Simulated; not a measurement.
# Pt_Si in Si3N4 (P6_3/m), charge −1

Aim: the structure, spin and electronic states of Pt_Si in Si3N4 (P6_3/m) with charge −1. The model is a cell of 126 host atoms with 1 Si taken out and 1 Pt put in.

Program: an electronic-structure code. Level of theory: plane-wave PAW DFT, PBEsol; relaxation and single points of a defect supercell at fixed charge in a uniform background. Results are calculated unless marked as measured.

### Step 1. Set-up

The cell holds 126 atoms: 53 Si, 72 N and 1 Pt. Cell: a = 13.206 Å, b = 13.206 Å, c = 8.731 Å, α = 90.0°, β = 90.0°, γ = 120.0°. It derives from Si3N4 (space group P6_3/m). Nearest the centre at fractional (0.353, 0.473, 0.583): Pt44 at 0.00 Å, N62 at 1.73 Å, N113 at 1.74 Å, N71 at 1.74 Å, N67 at 1.74 Å, Si86 at 2.91 Å, Si2 at 2.91 Å, Si56 at 3.00 Å. The cell carries charge −1.

Screening for the image-charge correction: ε∞ = (4.29, 4.29, 4.37), ε0 = (8.29, 8.29, 8.25), from a response run on this crystal (DFPT, PBEsol) at that run's own cell.

The cell's shortest repeat is 8.7 Å.

Spin is on, and the cell's moment is fixed at 1 μB.

### Step 2. Relaxation, PBEsol

Each atom starts 0.05 Å or so off its site in a random direction: a symmetric start keeps its symmetry, and would miss off-centre moves and Jahn–Teller distortions. Forces are taken at one point at (¼, ¼, ¼). The cell holds 1 electron more than the neutral one, with a uniform background that keeps it neutral on the whole. The electron count is odd, so at least one spin is unpaired; this run locks the moment at 1 μB.

The input, qm1_M1.relax/input.yaml:

```yaml
crystal:
  lattice:
    - [11.43668588, 6.60297367, 0.0]
    - [-11.43668588, 6.60297367, 0.0]
    - [0.0, 0.0, 2.91025578]
  atoms:
    - { symbol: Si, position: [0.01950046, 0.80655545, 0.75] }
    - { symbol: Si, position: [0.3528338, 0.47322211, 0.75] }
    - { symbol: Si, position: [0.68616713, 0.13988878, 0.75] }
    - { symbol: Si, position: [0.21294502, 0.01950046, 0.25] }
    - { symbol: Si, position: [0.54627835, 0.68616713, 0.25] }
    - { symbol: Si, position: [0.87961168, 0.3528338, 0.25] }
    - { symbol: Si, position: [0.13988878, 0.45372165, 0.25] }
    - { symbol: Si, position: [0.47322211, 0.12038832, 0.25] }
    - { symbol: Si, position: [0.80655545, 0.78705498, 0.25] }
    - { symbol: Si, position: [0.19344455, 0.21294502, 0.75] }
    - { symbol: Si, position: [0.52677789, 0.87961168, 0.75] }
    - { symbol: Si, position: [0.86011122, 0.54627835, 0.75] }
    - { symbol: Si, position: [0.12038832, 0.6471662, 0.75] }
    - { symbol: Si, position: [0.45372165, 0.31383287, 0.75] }
    - { symbol: Si, position: [0.78705498, 0.98049954, 0.75] }
    - { symbol: Si, position: [0.31383287, 0.86011122, 0.25] }
    - { symbol: Si, position: [0.6471662, 0.52677789, 0.25] }
    - { symbol: Si, position: [0.98049954, 0.19344455, 0.25] }
    - { symbol: "N", position: [0.0, 0.66666667, 0.75] }
    - { symbol: "N", position: [0.33333333, 0.33333333, 0.75] }
    - { symbol: "N", position: [0.66666667, 0.0, 0.75] }
    - { symbol: "N", position: [0.0, 0.33333333, 0.25] }
    - { symbol: "N", position: [0.33333333, 0.0, 0.25] }
    - { symbol: "N", position: [0.66666667, 0.66666667, 0.25] }
    - { symbol: "N", position: [0.21345843, 0.45653274, 0.75] }
    - { symbol: "N", position: [0.54679176, 0.12319941, 0.75] }
    - { symbol: "N", position: [0.8801251, 0.78986608, 0.75] }
    - { symbol: "N", position: [0.09025902, 0.8801251, 0.25] }
    - { symbol: "N", position: [0.42359235, 0.54679176, 0.25] }
    - { symbol: "N", position: [0.75692569, 0.21345843, 0.25] }
    - { symbol: "N", position: [0.12319941, 0.57640765, 0.25] }
    - { symbol: "N", position: [0.45653274, 0.24307431, 0.25] }
    - { symbol: "N", position: [0.78986608, 0.90974098, 0.25] }
    - { symbol: "N", position: [0.21013392, 0.09025902, 0.75] }
    - { symbol: "N", position: [0.54346726, 0.75692569, 0.75] }
    - { symbol: "N", position: [0.87680059, 0.42359235, 0.75] }
    - { symbol: "N", position: [0.1198749, 0.21013392, 0.25] }
    - { symbol: "N", position: [0.45320824, 0.87680059, 0.25] }
    - { symbol: "N", position: [0.78654157, 0.54346726, 0.25] }
    - { symbol: "N", position: [0.24307431, 0.78654157, 0.75] }
    - { symbol: "N", position: [0.57640765, 0.45320824, 0.75] }
    - { symbol: "N", position: [0.90974098, 0.1198749, 0.75] }
  supercell: [1, 1, 3]
  defects: [{ substitution: { at: 43, symbol: Pt } }]
total_charge: -1
basis:
  ecutwfc: 420
  xc_grid: 2
hamiltonian:
  xc: pbesol
  pseudopotentials: { kind: paw, paw: { folder: soft_1 }, xc_functional: pbe }
kpoints:
  mp_grid: { grid: [1, 1, 1], shift: [0.25, 0.25, 0.25] }
magnetization:
  spin_polarized: true
  initial_magnetization: 1
  spin_locking: { lock_magnetization: hard }
scf:
  occupations: { method: fixed }
  max_iter: 80
output:
  forces: true
  charged_corrections: { epsilon: [4.29, 4.29, 4.37], static_epsilon: [8.29, 8.29, 8.25] }
relax:
  f_tol: 0.02
  max_steps: 80
  random_displacement: { amplitude: 0.05, seed: 7479 }
checkpoint:
  write: "../qm1_M1.relax.run"
  compress: false
  write_wavefunctions: true
  write_every: 100000
```

Started as:

```
$ dft run input.yaml --threads 4 --pin off --max-ram 15073MiB --backend cpu --events-out ev --progress --plain --runs-dir out
```

Numbers of over 12 decimals in the logs are rounded to 6 here.

Output:

```text
[... repeated set-up lines and file paths are left out, and long positions are rounded to six places ...]
Engine: dft, aarch64-unknown-linux-gnu
Pseudopotentials: kind: paw
Pseudopotential: Si, paw, valence charge 4, recommended cutoff 420 eV (normal), soft_1/Si.paw
Pseudopotential: N, paw, valence charge 5, recommended cutoff 420 eV (normal), soft_1/N.paw
Pseudopotential: Pt, paw, valence charge 18, recommended cutoff 420 eV (normal), soft_1/Pt.paw
Functional definition: PBEsol
  exchange = pbesol_x
  correlation = pbesol_c
Crystal: 126 atoms, lattice volume = 1318.628 Å³
Basis set: ecut = 420 eV, 25805 PW (Γ), exchange–correlation on 180×180×120 points (8 copies of the dense FFT grid, shifted against one another)
Bands: 422, of which v1, the nominal top of the filled ones, is band 296 counted from 1 (295 counted from 0)
Symmetry: 1 space group operations
k-points: 1
Non-local potential: Si, projectors of the file, l = 0: 2, l = 1: 2, l = 2: 1
Non-local potential: N, projectors of the file, l = 0: 2, l = 1: 2, l = 2: 1
Non-local potential: Pt, projectors of the file, l = 0: 3, l = 1: 2, l = 2: 2, l = 3: 1
PAW form: soft (Blöchl's): semilocal exchange-correlation on the pseudo side does not see the compensation charge
PAW frozen core: Si, regenerated for the run's functional, and the local potential with it (the file was generated under x = pbe(κ = 0.804, μ = 0.219515), c = pbe(β = 0.066725))
PAW frozen core: N, regenerated for the run's functional, and the local potential with it (the file was generated under x = pbe(κ = 0.804, μ = 0.219515), c = pbe(β = 0.066725))
PAW frozen core: Pt, regenerated for the run's functional, and the local potential with it (the file was generated under x = pbe(κ = 0.804, μ = 0.219515), c = pbe(β = 0.066725))
PAW one-centre angular grid: Si, 110 points (default); XC on 64 Gauss nodes
PAW one-centre angular grid: N, 110 points (default); XC on 64 Gauss nodes
PAW one-centre angular grid: Pt, 590 points (default); XC on 64 Gauss nodes
Initial density: superposition of atomic densities (chi_scale 0.1, normalization cell, long waves kept (reshape's long-wave potential 0.18 eV rms))
Starting moments: Σ|m| = 1 μB on 126 of 126 sites
Initial wavefunctions: pseudopotential atomic-orbital guess
Functional: x = pbesol(κ = 0.804, μ = 0.123457), c = pbesol(β = 0.046)
SCF iter   1: F=—  HF=-72795.787830 eV  |F-HF|=—  |Δ(HF+E_count)|=         —  Δρ=7.47e-2 (↑7.36e-2 ↓7.47e-2)  dr2=3.13e2  dr2_m=6.16e-2  M=1.000 μB ∫|m|=1.005 μB  β_m=0.30  ethr=3.10e-3  ⟨swp⟩=6.0  Hψ=3358  notcnv=0  defer=240
preconditioner: auto → Resta (q_TF=auto, 2.387 Å⁻¹)  ε∞=3.6  [insulator: Δε(μ)=0.208 eV  Ē_g=15.215 eV  n_scr=294 (ndim 8)  ℏωp=24.7 eV  f_vac=0.011  ε∞_Penn≈3.6]
spin=Collinear: Resta preconditioning applied to the charge; magnetization (m = ρ↑ − ρ↓) channel mixes plain (no charge-response kernel on spin).
SCF iter   2: F=—  HF=-72721.607326 eV  |F-HF|=—  |Δ(HF+E_count)|=    7.42e1  Δρ=3.83e-2 (↑3.79e-2 ↓3.83e-2)  dr2=7.71e1  dr2_m=1.05e-1  M=1.000 μB ∫|m|=1.017 μB  β_m=0.43  ethr=3.10e-3  ⟨swp⟩=4.0  Hψ=1474  notcnv=0  defer=247
SCF iter   3: F=—  HF=-72700.563249 eV  |F-HF|=—  |Δ(HF+E_count)|=    2.10e1  Δρ=1.47e-2 (↑1.46e-2 ↓1.47e-2)  dr2=6.06e0  dr2_m=7.67e-3  M=1.000 μB ∫|m|=1.026 μB  β_m=0.57  ethr=3.10e-3  ⟨swp⟩=3.0  Hψ=1439  notcnv=0  defer=248
SCF iter   4: F=—  HF=-72699.682560 eV  |F-HF|=—  |Δ(HF+E_count)|=   8.81e-1  Δρ=5.78e-3 (↑5.78e-3 ↓5.63e-3)  dr2=1.47e0  dr2_m=4.80e-3  M=1.000 μB ∫|m|=1.041 μB  β_m=0.63  ethr=1.02e-3  ⟨swp⟩=3.0  Hψ=874  notcnv=0  defer=249
SCF iter   5: F=—  HF=-72699.534747 eV  |F-HF|=—  |Δ(HF+E_count)|=   1.48e-1  Δρ=1.07e-3 (↑1.07e-3 ↓1.03e-3)  dr2=9.21e-2  dr2_m=5.59e-4  M=1.000 μB ∫|m|=1.059 μB  β_m=0.77  ethr=2.49e-4  ⟨swp⟩=3.0  Hψ=1456  notcnv=0  defer=249
SCF iter   6: F=—  HF=-72699.550712 eV  |F-HF|=—  |Δ(HF+E_count)|=   1.60e-2  Δρ=7.67e-4 (↑5.43e-4 ↓7.67e-4)  dr2=2.39e-2  dr2_m=6.31e-4  M=1.000 μB ∫|m|=1.071 μB  β_m=0.76  ethr=1.56e-5  ⟨swp⟩=4.0  Hψ=1067  notcnv=0  defer=249
SCF iter   7: F=—  HF=-72699.557791 eV  |F-HF|=—  |Δ(HF+E_count)|=   7.08e-3  Δρ=3.51e-4 (↑3.05e-4 ↓3.51e-4)  dr2=7.64e-3  dr2_m=1.07e-4  M=1.000 μB ∫|m|=1.077 μB  β_m=0.71  ethr=4.04e-6  ⟨swp⟩=3.0  Hψ=1153  notcnv=0  defer=249
SCF iter   8: F=—  HF=-72699.557956 eV  |F-HF|=—  |Δ(HF+E_count)|=   1.66e-4  Δρ=1.46e-4 (↑1.21e-4 ↓1.46e-4)  dr2=1.22e-3  dr2_m=4.92e-5  M=1.000 μB ∫|m|=1.082 μB  β_m=0.75  ethr=1.29e-6  ⟨swp⟩=2.0  Hψ=1288  notcnv=0  defer=249
SCF iter   9: F=—  HF=-72699.558446 eV  |F-HF|=—  |Δ(HF+E_count)|=   4.90e-4  Δρ=5.68e-5 (↑5.68e-5 ↓5.32e-5)  dr2=1.57e-4  dr2_m=9.13e-6  M=1.000 μB ∫|m|=1.084 μB  β_m=0.79  ethr=2.07e-7  ⟨swp⟩=3.0  Hψ=1089  notcnv=0  defer=249
SCF iter  10: F=—  HF=-72699.558644 eV  |F-HF|=—  |Δ(HF+E_count)|=   1.98e-4  Δρ=4.04e-5 (↑2.22e-5 ↓4.04e-5)  dr2=2.74e-5  dr2_m=6.51e-6  M=1.000 μB ∫|m|=1.088 μB  β_m=0.85  ethr=2.66e-8  ⟨swp⟩=3.0  Hψ=1194  notcnv=0  defer=249
SCF iter  11: F=—  HF=-72699.558668 eV  |F-HF|=—  |Δ(HF+E_count)|=   2.38e-5  Δρ=2.22e-5 (↑1.76e-5 ↓2.22e-5)  dr2=1.26e-5  dr2_m=1.95e-6  M=1.000 μB ∫|m|=1.089 μB  β_m=0.77  ethr=1.69e-9  ⟨swp⟩=5.0  Hψ=2518  notcnv=0
SCF iter  12: F=—  HF=-72699.558669 eV  |F-HF|=—  |Δ(HF+E_count)|=   9.07e-7  Δρ=1.26e-5 (↑7.67e-6 ↓1.26e-5)  dr2=1.27e-6  dr2_m=9.88e-7  M=1.000 μB ∫|m|=1.091 μB  β_m=0.89  ethr=1.69e-9  ⟨swp⟩=4.0  Hψ=2223  notcnv=0
SCF iter  13: F=—  HF=-72699.558670 eV  |F-HF|=—  |Δ(HF+E_count)|=   1.64e-6  Δρ=8.49e-6 (↑4.74e-6 ↓8.49e-6)  dr2=1.06e-6  dr2_m=3.32e-7  M=1.000 μB ∫|m|=1.092 μB  β_m=0.87  ethr=2.14e-10  ⟨swp⟩=4.0  Hψ=2039  notcnv=0
SCF iter  14: F=-72699.558671 eV  HF=-72699.558671 eV  |F-HF|=5.14e-8  |Δ(HF+E_count)|=   3.87e-7  Δρ=2.56e-6 (↑2.24e-6 ↓2.56e-6)  dr2=1.35e-7  dr2_m=3.49e-8  M=1.000 μB ∫|m|=1.093 μB  ethr=1.80e-10  ⟨swp⟩=4.0  Hψ=2037  notcnv=0
SCF 1 converged in 14 iterations: F = -72699.558671 eV  dr2 = 1.35e-7
  greatest PAW one-centre occupation: 1.000 electrons in one spin orbital (limit 2), on the Pt atom at site 43 (counted from 0), in its partial waves of l = 0
relax step   1: F+E_penalty+E_count = -72699.55867075 eV  Δ(F+E_penalty+E_count) = +0.000e0 eV  max|allowed force component| = 1.259e1 eV/Å  Δτ_max = 0.0000 Å  (14 SCF iters, dr2 threshold 1.00e-5 eV, accepted)
[... the SCF cycles and remarks between the steps are left out from here to the last step ...]
relax step   2: F+E_penalty+E_count = -72707.23110075 eV  Δ(F+E_penalty+E_count) = -7.672e0 eV  max|allowed force component| = 3.940e0 eV/Å  Δτ_max = 0.1639 Å  (10 SCF iters, dr2 threshold 1.00e-4 eV, accepted)
[...]
relax step  11: F+E_penalty+E_count = -72710.04599813 eV  Δ(F+E_penalty+E_count) = +3.572e-2 eV  max|allowed force component| = 8.614e-1 eV/Å  Δτ_max = 0.1948 Å  (7 SCF iters, dr2 threshold 1.00e-4 eV, rejected (line search))
relax step  12: F+E_penalty+E_count = -72710.17656487 eV  Δ(F+E_penalty+E_count) = -9.485e-2 eV  max|allowed force component| = 3.279e-1 eV/Å  Δτ_max = 0.0948 Å  (10 SCF iters, accepted)
relax step  13: F+E_penalty+E_count = -72710.22812823 eV  Δ(F+E_penalty+E_count) = -5.156e-2 eV  max|allowed force component| = 2.178e-1 eV/Å  Δτ_max = 0.1000 Å  (6 SCF iters, dr2 threshold 4.68e-5 eV, accepted)
relax step  14: F+E_penalty+E_count = -72710.23919812 eV  Δ(F+E_penalty+E_count) = -1.107e-2 eV  max|allowed force component| = 9.078e-2 eV/Å  Δτ_max = 0.0329 Å  (6 SCF iters, dr2 threshold 2.07e-5 eV, accepted)
relax step  15: F+E_penalty+E_count = -72710.23408969 eV  Δ(F+E_penalty+E_count) = +5.108e-3 eV  max|allowed force component| = 2.408e-1 eV/Å  Δτ_max = 0.0403 Å  (8 SCF iters, dr2 threshold 1.43e-6 eV, rejected (line search))
relax step  16: F+E_penalty+E_count = -72710.24198561 eV  Δ(F+E_penalty+E_count) = -2.787e-3 eV  max|allowed force component| = 2.017e-2 eV/Å  Δτ_max = 0.0174 Å  (8 SCF iters, accepted)
SCF iter   1: F=—  HF=-72710.242682 eV  |F-HF|=—  |Δ(HF+E_count)|=         —  Δρ=1.01e-4 (↑8.89e-5 ↓1.01e-4)  dr2=3.02e-4  dr2_m=9.68e-6  M=1.000 μB ∫|m|=1.063 μB  β_m=0.30  ethr=5.79e-7  ⟨swp⟩=4.5  Hψ=1610  notcnv=0  defer=249
SCF iter   2: F=—  HF=-72710.242619 eV  |F-HF|=—  |Δ(HF+E_count)|=   6.26e-5  Δρ=7.09e-5 (↑6.31e-5 ↓7.09e-5)  dr2=1.40e-4  dr2_m=4.91e-6  M=1.000 μB ∫|m|=1.063 μB  β_m=0.61  ethr=5.11e-8  ⟨swp⟩=2.0  Hψ=863  notcnv=0  defer=244
SCF iter   3: F=—  HF=-72710.242557 eV  |F-HF|=—  |Δ(HF+E_count)|=   6.28e-5  Δρ=1.45e-5 (↑1.22e-5 ↓1.45e-5)  dr2=8.13e-6  dr2_m=1.61e-7  M=1.000 μB ∫|m|=1.063 μB  β_m=0.58  ethr=2.38e-8  ⟨swp⟩=2.0  Hψ=1114  notcnv=0  defer=244
SCF iter   4: F=—  HF=-72710.242111 eV  |F-HF|=—  |Δ(HF+E_count)|=   4.46e-4  Δρ=4.39e-6 (↑4.39e-6 ↓4.37e-6)  dr2=9.47e-7  dr2_m=9.34e-9  M=1.000 μB ∫|m|=1.063 μB  β_m=0.67  ethr=1.38e-9  ⟨swp⟩=2.0  Hψ=1100  notcnv=0  defer=244
SCF iter   5: F=—  HF=-72710.242111 eV  |F-HF|=—  |Δ(HF+E_count)|=   4.96e-8  Δρ=1.69e-6 (↑1.49e-6 ↓1.69e-6)  dr2=1.57e-7  dr2_m=2.53e-9  M=1.000 μB ∫|m|=1.063 μB  β_m=0.70  ethr=1.60e-10  ⟨swp⟩=2.0  Hψ=1185  notcnv=0  defer=244
SCF iter   6: F=-72710.242111 eV  HF=-72710.242111 eV  |F-HF|=3.07e-9  |Δ(HF+E_count)|=   2.74e-9  Δρ=5.50e-7 (↑5.43e-7 ↓5.50e-7)  dr2=1.72e-8  dr2_m=1.62e-10  M=1.000 μB ∫|m|=1.063 μB  ethr=1.69e-11  ⟨swp⟩=4.0  Hψ=2040  notcnv=0
SCF 17 converged in 6 iterations: F = -72710.242111 eV  dr2 = 1.72e-8
relax step  17: F+E_penalty+E_count = -72710.24211093 eV  Δ(F+E_penalty+E_count) = -1.253e-4 eV  max|allowed force component| = 1.244e-2 eV/Å  Δτ_max = 0.0023 Å  (6 SCF iters, accepted)
NSCF: frozen V_eff on 1 k-points
the band table was solved once a step of the walk had ended and its energy, with any forces and stress, was formed, with the checks that follow a solve (4399 applications of the Hamiltonian). They found nothing against the state; [...]
SCF converged after 6 iterations
Stability checked in part: among states of this total moment the steps that led to this state did not find it unstable. No probe was made; neither looks for a lower state of another moment (fixed_total_moment; see scf.lower_state_search)
Magnetization: 1.0000 μB (296.0000 up, 295.0000 down)
Absolute magnetization: 1.0635 μB (∫|ρ↑−ρ↓|, with the PAW one-centre terms)
Spin contamination: 0.0012 ħ² per cell (⟨S²⟩ above its minimum at these occupations)
Per-site moments (μB) at R_I (Å): [(3.178673975861157e-5, 0.712643), (0.00197262, 0.690206), (0.000105877, 0.711298), [... 123 left out ...]
Free energy (F): -72710.242111 eV
Harris-Foulkes:  -72710.242111 eV  (|F-HF|=3.07e-9)
Internal energy: -72710.242111 eV  (E = F + TS)
E sigma→0 (E₀):  -72710.242111 eV
Fermi energy:    9.596549 (↑ 9.596549, ↓ 9.400126) eV
--- Per-component energies (eV) ---
  E_band       = 188.493318
  E_kinetic    = 12522.568053
  E_local      = -21579.667947  (includes V_loc(G=0)·N_el)
  E_nonlocal   = 3864.847528
  E_hartree    = 7832.464152
  E_xc         = -7558.758531
  E_vxc        = -8367.088836  (∫ρ·V_xc dr)
  E_paw        = -44644.142663  (= ΣΔE_a)
  E_vpaw       = -1917.163668  (= ΣTr[D̂ρ^β])
  E_aug_tail   = 0.065719  (compensation charges beyond the density's cutoff)
  E_ewald      = -23151.601286
  E_core_change = 3.982863  (= ΣΔE_core)
  E_smearing   = -0.000000  (= −TS)
  E_closure    = -0.000000  (closes the sum)
  E_deformation_potential = -16.418491  (in the stress; not in F)
  Σ components = -72710.242111   (vs F -72710.242111, Δ=0.00e0)
--- Forces (eV/Å), atoms counted from 1 ---
  atom   1  Si     0.00217149    -0.00241234    -0.00037876
  atom   2  Si    -0.00113715    -0.00741639    -0.00132826
  [... 41 atoms left out ...]
  atom  44  Pt    -0.00134247     0.00819727     0.00256357
  [... 2 atoms left out ...]
  atom  47  Si     0.00046650     0.00176599     0.00572609
  [... 4 atoms left out ...]
  atom  52  Si    -0.00173358    -0.00430631     0.00378351
  [... 3 atoms left out ...]
  atom  56  Si    -0.00385674     0.00322630     0.00071043
  [... 5 atoms left out ...]
  atom  62  N      0.00478078     0.00472150     0.00116665
  [... 4 atoms left out ...]
  atom  67  N      0.00231812     0.00151317     0.00218605
  [... 3 atoms left out ...]
  atom  71  N      0.00101616    -0.00067752     0.00731237
  [... 14 atoms left out ...]
  atom  86  Si    -0.00389592    -0.00367135    -0.00068927
  [... 26 atoms left out ...]
  atom 113  N     -0.00157810    -0.00615670    -0.00590759
  [... 13 atoms left out ...]
  max |Σ_I F_I| component: 3.95e-5 eV/Å
--- Charged-cell corrections in eV (Makov–Payne, q = -1.000 e, ε = [8.290, 8.290, 8.250]) ---
  F (periodic)     = -72710.242111  (uncorrected; the corrections below are reported, never added to it)
  E_corr1          = +0.218289  (monopole, q²α_M/2ε̄L, of the cell on which ε is isotropic)
  F Makov-Payne    = -72710.023821  (F + E_corr1; no measured alignment; for a localised charge, not one spread in a band: unchecked)
  no potential alignment in this run, which stands beside a crystal: run the host's input off dft write-host-input, and read the two finished runs by dft place-levels (neither reads a slab, a wire or a sheet, whose cell leaves a vacuum)
--- Band table (eV) ---
  k-point 0 ↑: bands = ["-89.5928", "-43.8899", "-43.8209", "-43.5762", [... 414 left out ...] "17.2667", "17.3117", "17.3454", "17.3596"]
  k-point 0 ↓: bands = ["-89.3415", "-43.6731", "-43.5832", "-43.1250", [... 414 left out ...] "17.2704", "17.3158", "17.3498", "17.3680"]
--- Relaxed structure (17 steps of the walk, 14 accepted, 0 SCFs on fresh bases) ---
  F+E_penalty+E_count = -72710.24211093 eV   max|allowed force component| = 1.244e-2 eV/Å
  atoms:
    - { symbol: Si, position: [0.018681, 0.804202, 0.249714] }
    - { symbol: Si, position: [0.354258, 0.476320, 0.251563] }
    [... 41 atoms left out ...]
    - { symbol: Pt, position: [0.372651, 0.461406, 0.605318] }
    [... 2 atoms left out ...]
    - { symbol: Si, position: [0.548798, 0.691454, 0.416651] }
    [... 4 atoms left out ...]
    - { symbol: Si, position: [0.182691, 0.198863, 0.577320] }
    [... 3 atoms left out ...]
    - { symbol: Si, position: [0.450706, 0.303711, 0.577219] }
    [... 5 atoms left out ...]
    - { symbol: N, position: [0.322353, 0.299027, 0.549382] }
    [... 4 atoms left out ...]
    - { symbol: N, position: [0.210324, 0.446297, 0.589659] }
    [... 3 atoms left out ...]
    - { symbol: N, position: [0.430698, 0.558659, 0.400724] }
    [... 14 atoms left out ...]
    - { symbol: Si, position: [0.352609, 0.482032, 0.917165] }
    [... 26 atoms left out ...]
    - { symbol: N, position: [0.420653, 0.579492, 0.774227] }
    [... 13 atoms left out ...]
```

The job ended after 24 min (4 threads of Arm Neoverse V1, shared host; peak memory 5.7 GiB; 1.6 h of CPU time).

Relaxation path:

```tsv
step	energy less that of the first step (eV)	largest force component (eV/Å)
1	0.0000	12.5873
2	-7.6724	3.9398
3	-10.0211	0.6369
4	-9.9990	0.8668
5	-10.1618	0.3204
6	-10.2544	0.4485
7	-10.3256	0.4269
8	-10.3769	0.6235
9	-10.4488	0.4504
10	-10.5230	0.4967
11	-10.4873	0.8614
12	-10.6179	0.3279
13	-10.6695	0.2178
14	-10.6805	0.0908
15	-10.6754	0.2408
16	-10.6833	0.0202
17	-10.6834	0.0124
```

Relaxation steps 4, 11, 15 were tried and not accepted.

The atoms that moved most (Å, from the sites as typed, ahead of the random displacement, the mean shift of all atoms taken out):

```tsv
atom	dx	dy	dz	length
N62	0.270	-0.297	-0.298	0.500
N113	-0.404	0.198	0.210	0.496
Pt44	0.365	0.055	0.190	0.416
N83	-0.202	-0.088	0.016	0.221
N119	0.016	0.210	0.066	0.221
N71	-0.051	0.127	-0.141	0.196
N76	0.027	-0.181	0.003	0.183
Si52	0.042	-0.162	-0.054	0.176
```

The largest force component ends at 0.0124 eV/Å, within the tolerance of 0.02 eV/Å. The energy fell by 10.68 eV, counted from the randomly displaced start.

Neighbours of Pt44 at the end:

```tsv
atom	distance (Å)
N62	1.963
N113	2.005
N67	2.056
N71	2.108
N83	2.528
Si56	2.758
Si86	2.762
N104	3.003
```

(Part 1 of 2 ends here.)

[Logs are printed without paths, hosts, clocks, repeated set-up lines and the standing remarks that a program may print on its own settings, such as how far it seeks lower states.]

[Hosts, paths, dates, database ids (printed as entryN), source tags and the programs' standing remarks are cut or masked in the printed files.]

[A defect's name tells the site on which it was built; relaxed atoms can leave that site.]

[For some hosts the program warned that the k-mesh of the response run may be too coarse for force constants and the static dielectric constant; such warnings are not shown here.]
